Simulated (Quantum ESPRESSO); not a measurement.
# TiTe2 (P-3m1): a volume series of phonon spectra

Wanted: mode Grüneisen parameters of TiTe2 and a free-energy fit over volumes.

Method: DFT PBE, scalar-relativistic, plane waves, GBRV ultrasoft pseudopotentials, in Quantum ESPRESSO 7.5.

## 1. Set-up

Symmetry: P-3m1, No. 164, trigonal system. The conventional cell has a = 3.777 Å, b = 3.777 Å, c = 6.498 Å, α = 90.00°, β = 90.00°, γ = 120.00°. Nearest to Ti lie 6 Te at 2.77 Å. Te has 3 Ti at 2.77 Å nearest. Farther neighbours and most contacts between anions are not listed.

## 2. A first coarse run

Before spending time, one coarse run tells the gap and the pressure of the starting cell.

Contents of probe.in:

```
&CONTROL
  calculation = 'scf'
  prefix      = 'x'
  outdir      = './tmp'
  pseudo_dir  = './pseudo'
  tprnfor     = .true.
  tstress     = .true.
  verbosity   = 'high'
/
&SYSTEM
  ibrav       = 0
  nat         = 3
  ntyp        = 2
  ecutwfc     = 40.0
  ecutrho     = 240.0
  occupations = 'smearing'
  smearing    = 'gaussian'
  degauss     = 0.01
/
&ELECTRONS
  conv_thr         = 1.0d-07
  mixing_beta      = 0.7
  electron_maxstep = 100
/
ATOMIC_SPECIES
 Ti     47.8670  Ti.upf
 Te    127.6000  Te.upf
CELL_PARAMETERS angstrom
     3.777000000    0.000000000    0.000000000
    -1.888500000    3.270977950    0.000000000
     0.000000000    0.000000000    6.498000000
ATOMIC_POSITIONS crystal
 Ti     0.000000000   0.000000000   0.000000000
 Te     0.666666667   0.333333333   0.262800000
 Te     0.333333333   0.666666667   0.737200000
K_POINTS automatic
 6 6 4 0 0 0
```

On the command line:

```
$ OMP_NUM_THREADS=1 mpirun -n 8 pw.x -nk 8 -in probe.in > probe.out
```

The log of the run:

```text
Program PWSCF v.7.5

     This program is part of the open-source Quantum ESPRESSO suite
     for quantum simulation of materials; please cite
         "P. Giannozzi et al., J. Phys.:Condens. Matter 21 395502 (2009);
         "P. Giannozzi et al., J. Phys.:Condens. Matter 29 465901 (2017);
         "P. Giannozzi et al., J. Chem. Phys. 152 154105 (2020);
     in publications or presentations arising from this work. More details at

     Message from routine setup:
     using ibrav=0 with symmetry is DISCOURAGED, use correct ibrav instead

     G-vector sticks info
     --------------------
     sticks:   dense  smooth     PW     G-vecs:    dense   smooth      PW
     Sum         847     559    163                34075    18571    3069

     Using Slab Decomposition

     bravais-lattice index     =            0
     lattice parameter (alat)  =       7.1375  a.u.
     unit-cell volume          =     541.7525 (a.u.)^3
     number of atoms/cell      =            3
     number of atomic types    =            2
     number of electrons       =        24.00
     number of Kohn-Sham states=           16
     kinetic-energy cutoff     =      40.0000  Ry
     charge density cutoff     =     240.0000  Ry
     scf convergence threshold =      1.0E-07
     mixing beta               =       0.7000
     number of iterations used =            8  plain     mixing
     Exchange-correlation= SLA  PW   PBE  PBE
                           (   1   4   3   4   0   0   0)

     celldm(1)=   7.137496  celldm(2)=   0.000000  celldm(3)=   0.000000
     celldm(4)=   0.000000  celldm(5)=   0.000000  celldm(6)=   0.000000

     crystal axes: (cart. coord. in units of alat)
               a(1) = (   1.000000   0.000000   0.000000 )
               a(2) = (  -0.500000   0.866025   0.000000 )
               a(3) = (   0.000000   0.000000   1.720413 )

     reciprocal axes: (cart. coord. in units 2 pi/alat)
               b(1) = (  1.000000  0.577350 -0.000000 )
               b(2) = (  0.000000  1.154701  0.000000 )
               b(3) = (  0.000000 -0.000000  0.581256 )

     PseudoPot. # 1 for Ti read from file:
     ./pseudo/Ti.upf
     Pseudo is Ultrasoft + core correction, Zval = 12.0
     Using radial grid of  851 points,  6 beta functions with:
                l(1) =   0
                l(2) =   0
                l(3) =   1
                l(4) =   1
                l(5) =   2
                l(6) =   2
     Q(r) pseudized with  6 coefficients,  rinner =    1.000   1.000   1.000
                                                       1.000   1.000

     PseudoPot. # 2 for Te read from file:
     ./pseudo/Te.upf
     Pseudo is Ultrasoft + core correction, Zval =  6.0
     Using radial grid of  891 points,  5 beta functions with:
                l(1) =   0
                l(2) =   0
                l(3) =   1
                l(4) =   1
                l(5) =   2
     Q(r) pseudized with  6 coefficients,  rinner =    1.800   1.800   1.800
                                                       1.800   1.800

     atomic species   valence    mass     pseudopotential
     Ti               12.00    47.86700     Ti( 1.00)
     Te                6.00   127.60000     Te( 1.00)

     12 Sym. Ops., with inversion, found

                                    s                        frac. trans.

      isym =  1     identity

 cryst.   s( 1) = (     1          0          0      )
                  (     0          1          0      )
                  (     0          0          1      )

 cart.    s( 1) = (  1.0000000  0.0000000  0.0000000 )
                  (  0.0000000  1.0000000  0.0000000 )
                  (  0.0000000  0.0000000  1.0000000 )

      isym =  2     180 deg rotation - cart. axis [1,0,0]

 cryst.   s( 2) = (     1          0          0      )
                  (    -1         -1          0      )
                  (     0          0         -1      )

 cart.    s( 2) = (  1.0000000  0.0000000  0.0000000 )
                  (  0.0000000 -1.0000000  0.0000000 )
                  (  0.0000000  0.0000000 -1.0000000 )

      isym =  3     120 deg rotation - cryst. axis [0,0,1]

 cryst.   s( 3) = (     0          1          0      )
                  (    -1         -1          0      )
                  (     0          0          1      )

 cart.    s( 3) = ( -0.5000000 -0.8660254  0.0000000 )
                  (  0.8660254 -0.5000000  0.0000000 )
                  (  0.0000000  0.0000000  1.0000000 )

      isym =  4     120 deg rotation - cryst. axis [0,0,-1]

 cryst.   s( 4) = (    -1         -1          0      )
                  (     1          0          0      )
                  (     0          0          1      )

 cart.    s( 4) = ( -0.5000000  0.8660254  0.0000000 )
                  ( -0.8660254 -0.5000000  0.0000000 )
                  (  0.0000000  0.0000000  1.0000000 )

      isym =  5     180 deg rotation - cryst. axis [0,1,0]

 cryst.   s( 5) = (    -1         -1          0      )
[...]
cart.    s( 5) = ( -0.5000000 -0.8660254  0.0000000 )
[...]
isym =  6     180 deg rotation - cryst. axis [1,1,0]

 cryst.   s( 6) = (     0          1          0      )
[...]
cart.    s( 6) = ( -0.5000000  0.8660254  0.0000000 )
[...]
isym =  7     inversion

 cryst.   s( 7) = (    -1          0          0      )
[...]
cart.    s( 7) = ( -1.0000000  0.0000000  0.0000000 )
[...]
isym =  8     inv. 180 deg rotation - cart. axis [1,0,0]

 cryst.   s( 8) = (    -1          0          0      )
[...]
cart.    s( 8) = ( -1.0000000  0.0000000  0.0000000 )
[...]
isym =  9     inv. 120 deg rotation - cryst. axis [0,0,1]

 cryst.   s( 9) = (     0         -1          0      )
[...]
cart.    s( 9) = (  0.5000000  0.8660254  0.0000000 )
[...]
isym = 10     inv. 120 deg rotation - cryst. axis [0,0,-1]

 cryst.   s(10) = (     1          1          0      )
[...]
cart.    s(10) = (  0.5000000 -0.8660254  0.0000000 )
[...]
isym = 11     inv. 180 deg rotation - cryst. axis [0,1,0]

 cryst.   s(11) = (     1          1          0      )
                  (     0         -1          0      )
                  (     0          0          1      )

 cart.    s(11) = (  0.5000000  0.8660254  0.0000000 )
                  (  0.8660254 -0.5000000  0.0000000 )
                  (  0.0000000  0.0000000  1.0000000 )

[...]
occupation numbers
[...]
k = 0.0000-0.5774 0.1453 (  2314 PWs)   bands (ev):

[...]
occupation numbers
[...]
k = 0.0000-0.5774-0.2906 (  2348 PWs)   bands (ev):

[...]
occupation numbers
[...]
k = 0.1667 0.2887 0.0000 (  2307 PWs)   bands (ev):

[...]
occupation numbers
[...]
k = 0.1667 0.2887 0.1453 (  2312 PWs)   bands (ev):

[...]
occupation numbers
[...]
k = 0.1667 0.2887-0.2906 (  2298 PWs)   bands (ev):

[...]
occupation numbers
[...]
k = 0.1667 0.4811 0.0000 (  2323 PWs)   bands (ev):

[...]
occupation numbers
[...]
k = 0.1667 0.4811 0.1453 (  2318 PWs)   bands (ev):

[...]
occupation numbers
[...]
k = 0.1667 0.4811-0.2906 (  2312 PWs)   bands (ev):

[...]
occupation numbers
[...]
k = 0.3333 0.5774 0.0000 (  2337 PWs)   bands (ev):

[...]
occupation numbers
[...]
k = 0.3333 0.5774 0.1453 (  2337 PWs)   bands (ev):

[...]
occupation numbers
[...]
k = 0.3333 0.5774-0.2906 (  2328 PWs)   bands (ev):

[...]
occupation numbers
[...]
k = 0.0000 0.1925-0.1453 (  2308 PWs)   bands (ev):

[...]
occupation numbers
[...]
k = 0.0000 0.3849-0.1453 (  2315 PWs)   bands (ev):

   -49.4930 -25.7780 -25.7539 -25.7110  -3.2812  -2.5826   3.6692   4.2651
     5.0510   6.1524   7.2969   7.3353   7.8790   9.2487   9.6853  10.2108

     occupation numbers
     1.0000   1.0000   1.0000   1.0000   1.0000   1.0000   1.0000   1.0000
     1.0000   1.0000   1.0000   1.0000   0.8018   0.0000   0.0000   0.0000

          k =-0.1667 0.4811-0.1453 (  2318 PWs)   bands (ev):

   -49.4923 -25.7829 -25.7617 -25.7087  -2.7808  -2.3877   3.4101   3.9864
     5.2379   5.5814   6.0100   6.5909   8.5032   9.2736   9.4392  10.0580

     occupation numbers
     1.0000   1.0000   1.0000   1.0000   1.0000   1.0000   1.0000   1.0000
     1.0000   1.0000   1.0000   1.0000   0.0000   0.0000   0.0000   0.0000

     the Fermi energy is     7.9605 ev

!    total energy              =    -172.40300317 Ry
     estimated scf accuracy    <       0.00000006 Ry
     smearing contrib. (-TS)   =      -0.00098329 Ry
     internal energy E=F+TS    =    -172.40201988 Ry

     The total energy is F=E-TS. E is the sum of the following terms:
     one-electron contribution =     -80.78786995 Ry
     hartree contribution      =      48.26501092 Ry
     xc contribution           =     -46.97466007 Ry
     ewald contribution        =     -92.90450077 Ry

     convergence has been achieved in   9 iterations

     negative rho (up, down):  1.165E-03 0.000E+00

     Forces acting on atoms (cartesian axes, Ry/au):

     atom    1 type  1   force =     0.00000000   -0.00000000    0.00000000
     atom    2 type  2   force =     0.00000000   -0.00000000   -0.00050729
     atom    3 type  2   force =     0.00000000    0.00000000    0.00050729
     The non-local contrib.  to forces
     atom    1 type  1   force =     0.00000000   -0.00000000    0.00000000
     atom    2 type  2   force =     0.00000000   -0.00000000   -0.02028140
     atom    3 type  2   force =     0.00000000   -0.00000000    0.02028140
     The ionic contribution  to forces
     atom    1 type  1   force =     0.00000000   -0.00000000    0.00000000
     atom    2 type  2   force =    -0.00000000    0.00000000    7.25165288
     atom    3 type  2   force =     0.00000000   -0.00000000   -7.25165288
     The local contribution  to forces
     atom    1 type  1   force =    -0.00000000    0.00000000    0.00000000
     atom    2 type  2   force =    -0.00000001    0.00000001   -7.24290093
     atom    3 type  2   force =     0.00000001   -0.00000001    7.24290093
     The core correction contribution to forces
     atom    1 type  1   force =     0.00000000    0.00000000   -0.00000000
     atom    2 type  2   force =     0.00000000   -0.00000000    0.01139716
     atom    3 type  2   force =    -0.00000000    0.00000000   -0.01139716
     The Hubbard contrib.    to forces
     atom    1 type  1   force =     0.00000000    0.00000000    0.00000000
     atom    2 type  2   force =     0.00000000    0.00000000    0.00000000
     atom    3 type  2   force =     0.00000000    0.00000000    0.00000000
     The SCF correction term to forces
     atom    1 type  1   force =     0.00000000    0.00000000   -0.00000000
     atom    2 type  2   force =    -0.00000000    0.00000000   -0.00037500
     atom    3 type  2   force =     0.00000000   -0.00000000    0.00037500

     Total force =     0.000717     Total SCF correction =     0.000530
     SCF correction compared to forces is large: reduce conv_thr to get better values

     Computing stress (Cartesian axis) and pressure

     negative rho (up, down):  1.165E-03 0.000E+00
          total   stress  (Ry/bohr**3)                   (kbar)     P=        8.96
   0.00005835   0.00000000   0.00000000            8.58        0.00        0.00
   0.00000000   0.00005835   0.00000000            0.00        8.58        0.00
   0.00000000   0.00000000   0.00006599            0.00        0.00        9.71

     kinetic stress (kbar)   6248.32     -0.00      0.00
                               -0.00   6248.32      0.00
                                0.00      0.00   6277.13

     local   stress (kbar)  -2492.33      0.00      0.00
                                0.00  -2492.33     -0.00
                                0.00     -0.00  14137.41

     nonloc. stress (kbar)  -2672.15     -0.00      0.00
                               -0.00  -2672.15     -0.00
                                0.00     -0.00  -2704.75

     hartree stress (kbar)   6967.80      0.00      0.00
                                0.00   6967.80     -0.00
                                0.00     -0.00   -829.93

     exc-cor stress (kbar)   4374.81     -0.00     -0.00
                               -0.00   4374.81      0.00
                               -0.00      0.00   4377.24

     corecor stress (kbar)  -6950.80      0.00      0.00
                                0.00  -6950.80     -0.00
                                0.00     -0.00  -6954.63

     ewald   stress (kbar)  -5467.06     -0.00     -0.00
                               -0.00  -5467.06      0.00
                               -0.00      0.00 -14292.76

     hubbard stress (kbar)      0.00      0.00      0.00
                                0.00      0.00      0.00
                                0.00      0.00      0.00

     DFT-D   stress (kbar)      0.00      0.00      0.00
[...]
XDM     stress (kbar)      0.00      0.00      0.00
[...]
dft-nl  stress (kbar)      0.00      0.00      0.00
                                0.00      0.00      0.00
                                0.00      0.00      0.00

     TS-vdW  stress (kbar)      0.00      0.00      0.00
                                0.00      0.00      0.00
                                0.00      0.00      0.00

     MDB     stress (kbar)      0.00      0.00      0.00
                                0.00      0.00      0.00
                                0.00      0.00      0.00

     3D-RISM stress (kbar)      0.00      0.00      0.00
                                0.00      0.00      0.00
                                0.00      0.00      0.00

     Writing all to output data dir ./tmp/x.save/ :
     XML data file, charge density, pseudopotentials, collected wavefunctions

   JOB DONE.
```

Run time: 3.3 s. Hardware: 8 MPI ranks of Arm Neoverse V2, shared host; 25 s of CPU time.

Numbers from this step:

- volume per atom: 26.76 Å³
- pressure: 0.8957 GPa
- gap on the k-mesh: 0 eV

The start is under 0.90 GPa at this level and looks like a metal on this mesh.

[end of part 1 of 8]

[Logs are printed without paths, hosts, clocks, repeated set-up lines and the standing remarks that a program may print on its own settings, such as how far it seeks lower states.]

[Hosts, paths, dates, database ids (printed as entryN), source tags and the programs' standing remarks are cut or masked in the printed files.]

[A step with changed settings may run another functional than the one named; its input shows which.]

[Pressures of single members of a volume series are the stress at the run's cutoff; with an incomplete basis they can lie off −dE/dV of the same runs, and they are not shown converged.]
